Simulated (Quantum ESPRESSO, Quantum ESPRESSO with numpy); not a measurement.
# GaN: band edges, effective masses and transport, part 6 of 6

Aim: where do the bands of GaN have their extrema, how heavy are electrons and holes, and what Seebeck coefficient follows?

Quantum ESPRESSO 7.5; DFT LDA, scalar-relativistic, plane waves, PseudoDojo stringent norm-conserving pseudopotentials.

So far. Step 4 (Ground state): At this level the gap is 0.62 eV on the k-mesh of the self-consistent run, which can miss the band edges. Step 6 (Bands along a path): The path shows an indirect gap of 0.62 eV (valence top between K and Γ, conduction bottom at X). The least direct gap is 3.24 eV. The relaxed cell has a = 4.182 Å (conventional setting).

**9. Effective masses**

Central differences along 13 directions give the curvature at each extremum. Two step lengths are used, which the caption names.

Contents of bands.in:

```
 &control
  verbosity = 'high'
    calculation='bands',
    prefix='x',
    outdir='./tmp',
    pseudo_dir='./pseudo',
 /
 &system
  nbnd = 21
    ibrav=0,
    nat=2,
    ntyp=2,
    ecutwfc=114.0,
    occupations='smearing',
    smearing='gaussian',
    degauss=0.002,
 /
 &electrons
  diago_full_acc = .true.
  diago_thr_init = 1.0d-9
    conv_thr=1.0d-12,
    mixing_beta=0.7,
    electron_maxstep=100,
 /
ATOMIC_SPECIES
 Ga     69.7230  Ga.upf
 N      14.0070  N.upf
CELL_PARAMETERS angstrom
     0.000000000    2.090833171    2.090833171
     2.090833171    0.000000000    2.090833171
     2.090833171    2.090833171    0.000000000
ATOMIC_POSITIONS crystal
 Ga     0.000000000   0.000000000   0.000000000
 N      0.500000000   0.500000000   0.500000000
K_POINTS crystal
 106
   0.000000000 -0.500000000 -0.500000000 1
   0.000000000 -0.486689343 -0.486689343 1
   0.013310657 -0.500000000 -0.486689343 1
   0.013310657 -0.486689343 -0.500000000 1
   0.009412056 -0.490587944 -0.481175888 1
  -0.009412056 -0.490587944 -0.500000000 1
   0.009412056 -0.481175888 -0.490587944 1
  -0.009412056 -0.500000000 -0.490587944 1
      [... 98 more points cut here ...]
```

Launch:

```bash
$ OMP_NUM_THREADS=1 mpirun -n 4 pw.x -nk 4 -in bands.in > bands.out
```

Output:

```text
[banner, memory and clock lines left out]
Program PWSCF v.7.5

     Atomic positions and unit cell read from directory:
     ./tmp/x.save/

     Message from routine setup:
     using ibrav=0 with symmetry is DISCOURAGED, use correct ibrav instead

     G-vector sticks info

     bravais-lattice index     =            0
     lattice parameter (alat)  =       5.5877  a.u.
     unit-cell volume          =     123.3629 (a.u.)^3
     number of atoms/cell      =            2
     number of atomic types    =            2
     number of electrons       =        26.00
     number of Kohn-Sham states=           21
     kinetic-energy cutoff     =     114.0000  Ry
     charge density cutoff     =     456.0000  Ry
     Exchange-correlation= SLA  PW   NOGX NOGC
                           (   1   4   0   0   0   0   0)

     celldm(1)=   5.587702  celldm(2)=   0.000000  celldm(3)=   0.000000
     celldm(4)=   0.000000  celldm(5)=   0.000000  celldm(6)=   0.000000

     crystal axes: (cart. coord. in units of alat)
               a(1) = (   0.000000   0.707107   0.707107 )
               a(2) = (   0.707107   0.000000   0.707107 )
               a(3) = (   0.707107   0.707107   0.000000 )

     reciprocal axes: (cart. coord. in units 2 pi/alat)
               b(1) = ( -0.707107  0.707107  0.707107 )
               b(2) = (  0.707107 -0.707107  0.707107 )
               b(3) = (  0.707107  0.707107 -0.707107 )

     PseudoPot. # 1 for Ga read from file:
     ./pseudo/Ga.upf
     Pseudo is Norm-conserving + core correction, Zval = 21.0
     Using radial grid of 1858 points,  6 beta functions with:
                l(1) =   0
                l(2) =   0
                l(3) =   1
                l(4) =   1
                l(5) =   2
                l(6) =   2

     PseudoPot. # 2 for N  read from file:
     ./pseudo/N.upf
     Pseudo is Norm-conserving + core correction, Zval =  5.0
     Using radial grid of 1058 points,  4 beta functions with:
                l(1) =   0
                l(2) =   0
                l(3) =   1
                l(4) =   1

     atomic species   valence    mass     pseudopotential
     Ga               21.00    69.72300     Ga( 1.00)
     N                 5.00    14.00700     N ( 1.00)

     48 Sym. Ops., with inversion, found

   Cartesian axes

     site n.     atom                  positions (alat units)
         1        Ga     tau(   1) = (   0.0000000   0.0000000   0.0000000  )
         2        N      tau(   2) = (   0.7071068   0.7071068   0.7071068  )

   Crystallographic axes

     site n.     atom                  positions (cryst. coord.)
         1        Ga     tau(   1) = (  0.0000000  0.0000000  0.0000000  )
         2        N      tau(   2) = (  0.5000000  0.5000000  0.5000000  )

     number of k points=   106  Gaussian smearing, width (Ry)=  0.0020
                       cart. coord. in units 2pi/alat
        k(    1) = (  -0.7071068   0.0000000   0.0000000), wk =   0.0188679
        k(    2) = (  -0.6882827  -0.0000000   0.0000000), wk =   0.0188679
        k(    3) = (  -0.7071068   0.0188241   0.0000000), wk =   0.0188679
        k(    4) = (  -0.7071068   0.0000000   0.0188241), wk =   0.0188679
        k(    5) = (  -0.6937961   0.0133107  -0.0000000), wk =   0.0188679
        k(    6) = (  -0.6937961  -0.0133107   0.0000000), wk =   0.0188679
        [...]

                       cryst. coord.
        k(    1) = (   0.0000000  -0.5000000  -0.5000000), wk =   0.0188679
        k(    2) = (   0.0000000  -0.4866893  -0.4866893), wk =   0.0188679
        k(    3) = (   0.0133107  -0.5000000  -0.4866893), wk =   0.0188679
        k(    4) = (   0.0133107  -0.4866893  -0.5000000), wk =   0.0188679
        k(    5) = (   0.0094121  -0.4905879  -0.4811759), wk =   0.0188679
        k(    6) = (  -0.0094121  -0.4905879  -0.5000000), wk =   0.0188679
        [...]

     Dense  grid:    20179 G-vectors     FFT dimensions: (  40,  40,  40)

     Dynamical RAM for                 wfc:       0.81 MB

     Dynamical RAM for     wfc (w. buffer):       0.81 MB

     Dynamical RAM for           str. fact:       0.62 MB

     Dynamical RAM for           local pot:       0.00 MB

     Dynamical RAM for          nlocal pot:       1.01 MB

     Dynamical RAM for                qrad:       3.43 MB

     Dynamical RAM for          rho,v,vnew:       2.39 MB

     Dynamical RAM for           G-vectors:       1.31 MB

     Dynamical RAM for          h,s,v(r/c):       0.08 MB

     Dynamical RAM for          <psi|beta>:       0.01 MB

     Dynamical RAM for                 psi:       1.63 MB

     Dynamical RAM for                hpsi:       1.63 MB

     Dynamical RAM for      wfcinit/wfcrot:       1.64 MB

     The potential is recalculated from file :
     ./tmp/x.save/charge-density

     Starting wfcs are   17 randomized atomic wfcs +    4 random wfcs

     Band Structure Calculation
     Davidson diagonalization with overlap

     Computing kpt #:     1  of    27 on this pool

     Computing kpt #:     2  of    27 on this pool

     Computing kpt #:     3  of    27 on this pool

     Computing kpt #:     4  of    27 on this pool

     Computing kpt #:     5  of    27 on this pool

     Computing kpt #:     6  of    27 on this pool

     Computing kpt #:     7  of    27 on this pool

     Computing kpt #:     8  of    27 on this pool

     Computing kpt #:     9  of    27 on this pool

     Computing kpt #:    10  of    27 on this pool

     Computing kpt #:    11  of    27 on this pool

     Computing kpt #:    12  of    27 on this pool

     Computing kpt #:    13  of    27 on this pool

     Computing kpt #:    14  of    27 on this pool

     Computing kpt #:    15  of    27 on this pool

     Computing kpt #:    16  of    27 on this pool

[...]
Computing kpt #:    20  of    27 on this pool

     Computing kpt #:    21  of    27 on this pool

     Computing kpt #:    22  of    27 on this pool

     Computing kpt #:    23  of    27 on this pool

     Computing kpt #:    24  of    27 on this pool

     Computing kpt #:    25  of    27 on this pool

     Computing kpt #:    26  of    27 on this pool

     Computing kpt #:    27  of    27 on this pool

     ethr =  1.00E-09,  avg # of iterations = 21.5

     End of band structure calculation

          k =-0.7071 0.0000 0.0000 (  2498 PWs)   bands (ev):

  -126.0649 -77.2967 -77.2942 -77.2942  -0.0055   1.5168   1.9491   2.0227
     2.0227   5.0710   8.5004  12.7238  12.7238  16.5309  23.7357  27.9986
    30.5962  30.5962  43.6760  43.8029  45.6701

          k =-0.6883-0.0000 0.0000 (  2498 PWs)   bands (ev):

  -126.0649 -77.2967 -77.2942 -77.2942  -0.0048   1.5171   1.9489   2.0220
     2.0220   5.0402   8.5321  12.7282  12.7282  16.5437  23.7409  27.9868
    30.5901  30.5901  43.6847  43.7260  45.7588

          k =-0.7071 0.0188 0.0000 (  2498 PWs)   bands (ev):

  -126.0649 -77.2967 -77.2942 -77.2942  -0.0034   1.5174   1.9480   2.0214
     2.0227   5.0695   8.5065  12.7040  12.7135  16.5641  23.7479  27.9937
    30.5686  30.6069  43.6843  43.8136  45.3076

          k =-0.7071 0.0000 0.0188 (  2498 PWs)   bands (ev):

  -126.0649 -77.2967 -77.2942 -77.2942  -0.0034   1.5174   1.9480   2.0214
     2.0227   5.0695   8.5065  12.7040  12.7135  16.5641  23.7479  27.9937
    30.5686  30.6069  43.6843  43.8136  45.3076

     [... levels at further points cut ...]
          k = 0.0217-0.2717 0.2282 (  2541 PWs)   bands (ev):

  -126.0651 -77.2948 -77.2934 -77.2928  -0.0743   1.6480   1.6731   1.6774
     1.8156   2.0337  11.0966  13.6046  15.8603  22.1755  24.7243  25.9597
    26.9164  32.2959  34.5210  36.3851  40.9681

     XML data file, pseudopotentials, collected wavefunctions
```

Elapsed: 11 s, on 4 MPI ranks of Arm Neoverse V1, shared host; peak memory 0.09 GiB; 42 s of CPU time.

Numbers from this step:

| Property | Result |
| --- | --- |
| gap | 0.6115 eV |
| least direct gap at the extrema | 3.807 eV |

Principal masses from central differences at 0.008 and 0.03 1/Å; none where several bands meet, where no mass tensor could be fitted or where the gap at the point is too small for a parabola; 0.04 and 0.08 1/Å away from Γ, extrapolated to zero step, since the plane-wave count jumps with k. Band extrema:

| band | point | k1 | k2 | k3 | valleys in the zone | degeneracy | E - E_VBM (eV) | direct gap there (eV) | m1 (m_e) | m2 (m_e) | m3 (m_e) | DOS mass of one valley (m_e) | conductivity mass (m_e) | non-parabolicity (1/eV) |
| --- | --- | --- | --- | --- | --- | --- | --- | --- | --- | --- | --- | --- | --- | --- |
| conduction | X | 0 | 0.5 | 0.5 | 3 | 1 | 0.6115 | 3.807 | 0.183 | 0.183 | 0.479 | 0.252 | 0.23 | - |
| valence | Γ-K 0.47 | 0 | 0.1768 | -0.1768 | 12 | 1 | 0 | 6.267 | 0.281 | 1.06 | 4.47 | 1.1 | 0.634 | - |

Cartesian directions of the cell. Directional masses, by row:

| band | point | branch from the edge | offset from the edge (eV) | m along 100 (m_e) | m along 010 (m_e) | m along 001 (m_e) | m along 110 (m_e) | m along 101 (m_e) | m along 011 (m_e) | m along 111 (m_e) |
| --- | --- | --- | --- | --- | --- | --- | --- | --- | --- | --- |
| conduction | X | 1 | 0 | 0.479 | 0.183 | 0.183 | 0.264 | 0.264 | 0.183 | 0.23 |
| valence | Γ-K 0.47 | 1 | 0 | 4.47 | 0.444 | 0.444 | 0.808 | 0.808 | 0.281 | 0.409 |

Band alignment, in eV, zero at the valence-band maximum:

|  | energy (eV) |
| --- | --- |
| conduction X | 0.61 |
| valence Γ-K 0.47 | 0.00 |

The refined gap is 0.612 eV, 6 meV under the value on the ground-state mesh, which misses an extremum.

**10. Boltzmann transport at constant relaxation time**

Boltzmann transport with one relaxation time: doping only moves the chemical potential, and τ drops out of the Seebeck and Hall coefficients.

This step: DFT LDA, scalar-relativistic, plane waves, PseudoDojo stringent norm-conserving pseudopotentials (Quantum ESPRESSO with numpy post-processing).

This step gave:

| Property | Result |
| --- | --- |
| hole density-of-states mass at 300 K | 5.95 m_e, all valleys |
| electron density-of-states mass at 300 K | 0.561 m_e, all valleys; rough where light |
| gap used | 0.6115 eV |

Rigid bands, constant relaxation time; rows that the mesh does not resolve are left out; x, y and z agree. Transport, by row, the first 40 of 47 rows:

| T (K) | doping (cm^-3, + holes) | mu - E_VBM (eV) | S x (uV/K) | sigma/tau x (1/(Ω m s)) | kappa_e/tau x (W/(m K s)) | S² sigma/tau x (W/(m K² s)) | R_H, B along z (cm³/C) | Lorenz number (1e-8 V²/K²) | conductivity mass (m_e) | minority/majority carriers | mean S with tau ~ 1/DOS (uV/K) |
| --- | --- | --- | --- | --- | --- | --- | --- | --- | --- | --- | --- |
| 300 | -1.00e21 | 1.238 | -16.9 | 9.70e19 | 7.10e14 | 2.76e10 | -0.00594 | 2.44 | 0.291 | 5.90e-22 | -9 |
| 300 | -3.00e20 | 0.9078 | -35.4 | 3.27e19 | 2.33e14 | 4.10e10 | -0.0195 | 2.38 | 0.258 | 6.80e-16 | -19 |
| 300 | -1.00e20 | 0.753 | -69.2 | 1.18e19 | 7.89e13 | 5.65e10 | -0.0586 | 2.23 | 0.239 | 8.20e-13 | -40.6 |
| 300 | -1.00e19 | 0.6192 | -221.7 | 1.20e18 | 6.73e12 | 5.89e10 | -0.584 | 1.87 | 0.235 | 1.40e-9 | -188.5 |
| 300 | -3.00e18 | 0.5817 | -321.4 | 3.58e17 | 1.95e12 | 3.70e10 | -1.94 | 1.82 | 0.236 | 2.00e-8 | -286.8 |
| 300 | -1.00e18 | 0.5515 | -414.9 | 1.19e17 | 6.44e11 | 2.05e10 | -5.83 | 1.8 | 0.236 | 2.00e-7 | -379.9 |
| 300 | -1.00e17 | 0.4912 | -612.8 | 1.19e16 | 6.43e10 | 4.48e9 | -58.3 | 1.8 | 0.236 | 2.00e-5 | -577.7 |
| 300 | 1.00e17 | 0.212 | 920.9 | 4.60e15 | 2.89e10 | 3.90e9 | 37.7 | 2.1 | 0.613 | 2.00e-5 | 853.5 |
| 300 | 1.00e18 | 0.1524 | 722.6 | 4.60e16 | 2.85e11 | 2.40e10 | 3.77 | 2.07 | 0.613 | 2.00e-7 | 659.4 |
| 300 | 3.00e18 | 0.124 | 628 | 1.38e17 | 8.55e11 | 5.44e10 | 1.26 | 2.07 | 0.613 | 2.30e-8 | 564.9 |
| 300 | 1.00e19 | 0.0927 | 524.5 | 4.60e17 | 2.85e12 | 1.26e11 | 0.377 | 2.07 | 0.613 | 2.00e-9 | 461.5 |
| 300 | 3.00e19 | 0.0637 | 430.6 | 1.38e18 | 8.56e12 | 2.56e11 | 0.126 | 2.07 | 0.613 | 2.20e-10 | 367.8 |
| 300 | 1.00e20 | 0.0308 | 329.4 | 4.58e18 | 2.87e13 | 4.97e11 | 0.0376 | 2.08 | 0.615 | 1.80e-11 | 267.6 |
| 300 | 3.00e20 | -0.0027 | 241.5 | 1.37e19 | 8.66e13 | 7.98e11 | 0.0124 | 2.11 | 0.618 | 1.70e-12 | 182.8 |
| 300 | 1.00e21 | -0.0498 | 156.7 | 4.53e19 | 2.92e14 | 1.11e12 | 0.00368 | 2.14 | 0.622 | 8.20e-14 | 109.7 |
| 600 | -1.00e21 | 1.234 | -34.2 | 9.68e19 | 1.38e15 | 1.13e11 | -0.00593 | 2.38 | 0.291 | 4.70e-11 | -18.8 |
| 600 | -3.00e20 | 0.9002 | -69 | 3.24e19 | 4.40e14 | 1.54e11 | -0.0196 | 2.27 | 0.261 | 9.80e-8 | -39.8 |
| 600 | -1.00e20 | 0.7381 | -125.8 | 1.15e19 | 1.42e14 | 1.82e11 | -0.0588 | 2.05 | 0.245 | 6.80e-6 | -85.7 |
| 600 | -3.00e19 | 0.6329 | -213.1 | 3.53e18 | 4.02e13 | 1.60e11 | -0.196 | 1.9 | 0.24 | 1.70e-4 | -170.3 |
| 600 | -1.00e19 | 0.5634 | -301.9 | 1.18e18 | 1.41e13 | 1.08e11 | -0.584 | 1.99 | 0.238 | 0.002 | -259.5 |
| 600 | -3.00e18 | 0.4977 | -390.5 | 3.66e17 | 8.01e12 | 5.58e10 | -1.87 | 3.65 | 0.236 | 0.023 | -359.3 |
| 600 | -1.00e18 | 0.4473 | -401.4 | 1.49e17 | 1.18e13 | 2.40e10 | -4.32 | 13.2 | - | 0.16 | -439 |
| 600 | -1.00e17 | 0.4049 | -209.7 | 8.17e16 | 1.96e13 | 3.59e9 | -5.97 | 39.9 | - | 0.81 | -500.8 |
| 600 | 1.00e17 | 0.394 | -105.5 | 7.45e16 | 2.13e13 | 8.29e8 | -5.57 | 47.7 | - | 0.81 | -513.6 |
| 600 | 1.00e18 | 0.3519 | 382.5 | 7.66e16 | 2.08e13 | 1.12e10 | -1.09 | 45.3 | - | 0.16 | -524.4 |
| 600 | 3.00e18 | 0.3028 | 640.3 | 1.49e17 | 1.19e13 | 6.10e10 | 0.795 | 13.4 | 0.582 | 0.024 | -303 |
| 600 | 1.00e19 | 0.2415 | 614.8 | 4.59e17 | 8.32e12 | 1.74e11 | 0.356 | 3.02 | 0.615 | 0.0022 | 304.8 |
| 600 | 3.00e19 | 0.1845 | 527.9 | 1.37e18 | 1.60e13 | 3.81e11 | 0.123 | 1.94 | 0.618 | 2.50e-4 | 438.7 |
| 600 | 1.00e20 | 0.1211 | 425.7 | 4.55e18 | 4.98e13 | 8.25e11 | 0.037 | 1.82 | 0.619 | 2.20e-5 | 368.6 |
| 600 | 3.00e20 | 0.0611 | 332.7 | 1.37e19 | 1.48e14 | 1.51e12 | 0.0123 | 1.81 | 0.619 | 2.30e-6 | 280.5 |
| 600 | 1.00e21 | -0.012 | 234 | 4.55e19 | 4.95e14 | 2.49e12 | 0.00369 | 1.81 | 0.619 | 1.70e-7 | 188.5 |
| 900 | -1.00e21 | 1.227 | -50.9 | 9.63e19 | 2.01e15 | 2.49e11 | -0.00593 | 2.32 | 0.293 | 2.70e-7 | -27.9 |
| 900 | -3.00e20 | 0.8869 | -99.8 | 3.20e19 | 6.21e14 | 3.18e11 | -0.0197 | 2.16 | 0.264 | 7.30e-5 | -62 |
| 900 | -1.00e20 | 0.712 | -167.7 | 1.13e19 | 2.11e14 | 3.17e11 | -0.0587 | 2.08 | 0.251 | 0.0021 | -122.7 |
| 900 | -3.00e19 | 0.5865 | -244.9 | 3.60e18 | 1.13e14 | 2.16e11 | -0.184 | 3.49 | - | 0.034 | -210.9 |
| 900 | -1.00e19 | 0.5088 | -244.3 | 1.61e18 | 1.57e14 | 9.60e10 | -0.379 | 10.9 | - | 0.22 | -281.9 |
| 900 | -3.00e18 | 0.4679 | -160.5 | 1.12e18 | 2.11e14 | 2.89e10 | -0.459 | 20.9 | - | 0.62 | -319.8 |
| 900 | -1.00e18 | 0.4552 | -113.4 | 1.03e18 | 2.28e14 | 1.32e10 | -0.455 | 24.6 | - | 0.85 | -330.9 |
| 900 | -1.00e17 | 0.4495 | -88.6 | 9.96e17 | 2.35e14 | 7.82e9 | -0.447 | 26.2 | - | 0.98 | -335.7 |
| 900 | 1.00e17 | 0.4482 | -82.8 | 9.90e17 | 2.36e14 | 6.79e9 | -0.445 | 26.5 | - | 0.98 | -336.7 |

Mean of the diagonal. Table of Seebeck coefficient by p-type doping:

| p-type doping (cm^-3) | 300 K (μV/K) | 600 K (μV/K) | 900 K (μV/K) |
| --- | --- | --- | --- |
| 1.0e17 | 921 | -106 | -82.8 |
| 1.0e18 | 723 | 382 | -55.6 |
| 3.0e18 | 628 | 640 | 9.9 |
| 1.0e19 | 524 | 615 | 234 |
| 3.0e19 | 431 | 528 | 467 |
| 1.0e20 | 329 | 426 | 461 |
| 3.0e20 | 242 | 333 | 377 |
| 1.0e21 | 157 | 234 | 276 |

The density of states has structure finer than the step of the table below, so its rows give means over 0.1 eV, whole bins alone (the curve runs from -1.5 to 2.1 eV). Peaks (eV: height): -1.48: 0.987, -0.92: 1.04, -0.82: 1.06, -0.48: 1.16, -0.28: 1.17.

The density of states by energy, zero at the valence-band maximum; means over each step:

| energy (eV) | density of states (states/eV/cell) |
| --- | --- |
| -1.4 | 0.927 |
| -1.3 | 0.940 |
| -1.2 | 0.942 |
| -1.1 | 0.959 |
| -1.0 | 0.964 |
| -0.9 | 0.970 |
| -0.8 | 0.989 |
| -0.7 | 0.987 |
| -0.6 | 1.03 |
| -0.5 | 1.05 |
| -0.4 | 1.05 |
| -0.3 | 1.09 |
| -0.2 | 0.980 |
| -0.1 | 0.627 |
| 0.0 | 0.130 |
| 0.1 | 0 |
| 0.2 | 0 |
| 0.3 | 0 |
| 0.4 | 0 |
| 0.5 | 0 |
| 0.6 | 0.00285 |
| 0.7 | 0.0144 |
| 0.8 | 0.0215 |
| 0.9 | 0.0286 |
| 1.0 | 0.0341 |
| 1.1 | 0.0413 |
| 1.2 | 0.0456 |
| 1.3 | 0.0507 |
| 1.4 | 0.0569 |
| 1.5 | 0.0629 |
| 1.6 | 0.0689 |
| 1.7 | 0.0739 |
| 1.8 | 0.0795 |
| 1.9 | 0.0865 |
| 2.0 | 0.0938 |

The hot, lightly doped rows show conduction by both carriers. Its onset is set by the gap, which a semilocal level does not get right.

Settings: bands on 22×22×22 points, 2036 star functions (5 a point), sums on 120×120×120; no shift of the gap.

The thermal density-of-states mass of electrons, 0.56 mₑ, agrees with 0.52 mₑ from the curvature and the valley count.

**11. Summary of results**

```json
{"gap": "0.612 eV, indirect", "valence-band maximum": "Γ–K at 0.47", "conduction-band minimum": "X", "electron masses (mₑ)": "0.183, 0.183, 0.479", "electron valleys": "3", "hole masses (mₑ)": "0.281, 1.06, 4.47", "hole valleys": "12", "Seebeck coefficient at 300 K, n-type 1e19 cm⁻³ (x, y, z)": "-222, -222, -222 µV/K", "Seebeck coefficient at 300 K, p-type 1e19 cm⁻³ (x, y, z)": "524, 524, 524 µV/K"}
```

GaN has an indirect gap of 0.61 eV at this level, from Γ–K at 0.47 to X, with conductivity masses of 0.23 mₑ (from the curvature) for electrons and 0.63 mₑ for holes. The conduction valley is anisotropic: its heaviest mass is 2.6 times its lightest. At 1e20 cm⁻³ and 300 K the power factor over τ is larger for holes, by a factor of 8.8; equal relaxation times are assumed, which favours heavy bands. At low doping and high temperature, carriers excited across this gap cut the Seebeck coefficient and raise the Lorenz number. Between 1e17 and 1e18 cm⁻³ the Seebeck coefficient of holes falls by 198 µV/K, the (k/e) ln 10 = 198 µV/K a decade of a non-degenerate gas. Semilocal functionals usually give gaps that are too small, and light masses that are too light along with them. Spin–orbit coupling is left out, which can shift and split bands of the heavier elements.

[Launcher and loader lines and one remark on files are left out of these logs.]

[Logs are printed without paths, hosts, clocks, repeated set-up lines and the standing remarks that a program may print on its own settings, such as how far it seeks lower states.]

[Hosts, paths, dates, database ids (printed as entryN), source tags and the programs' standing remarks are cut or masked in the printed files.]
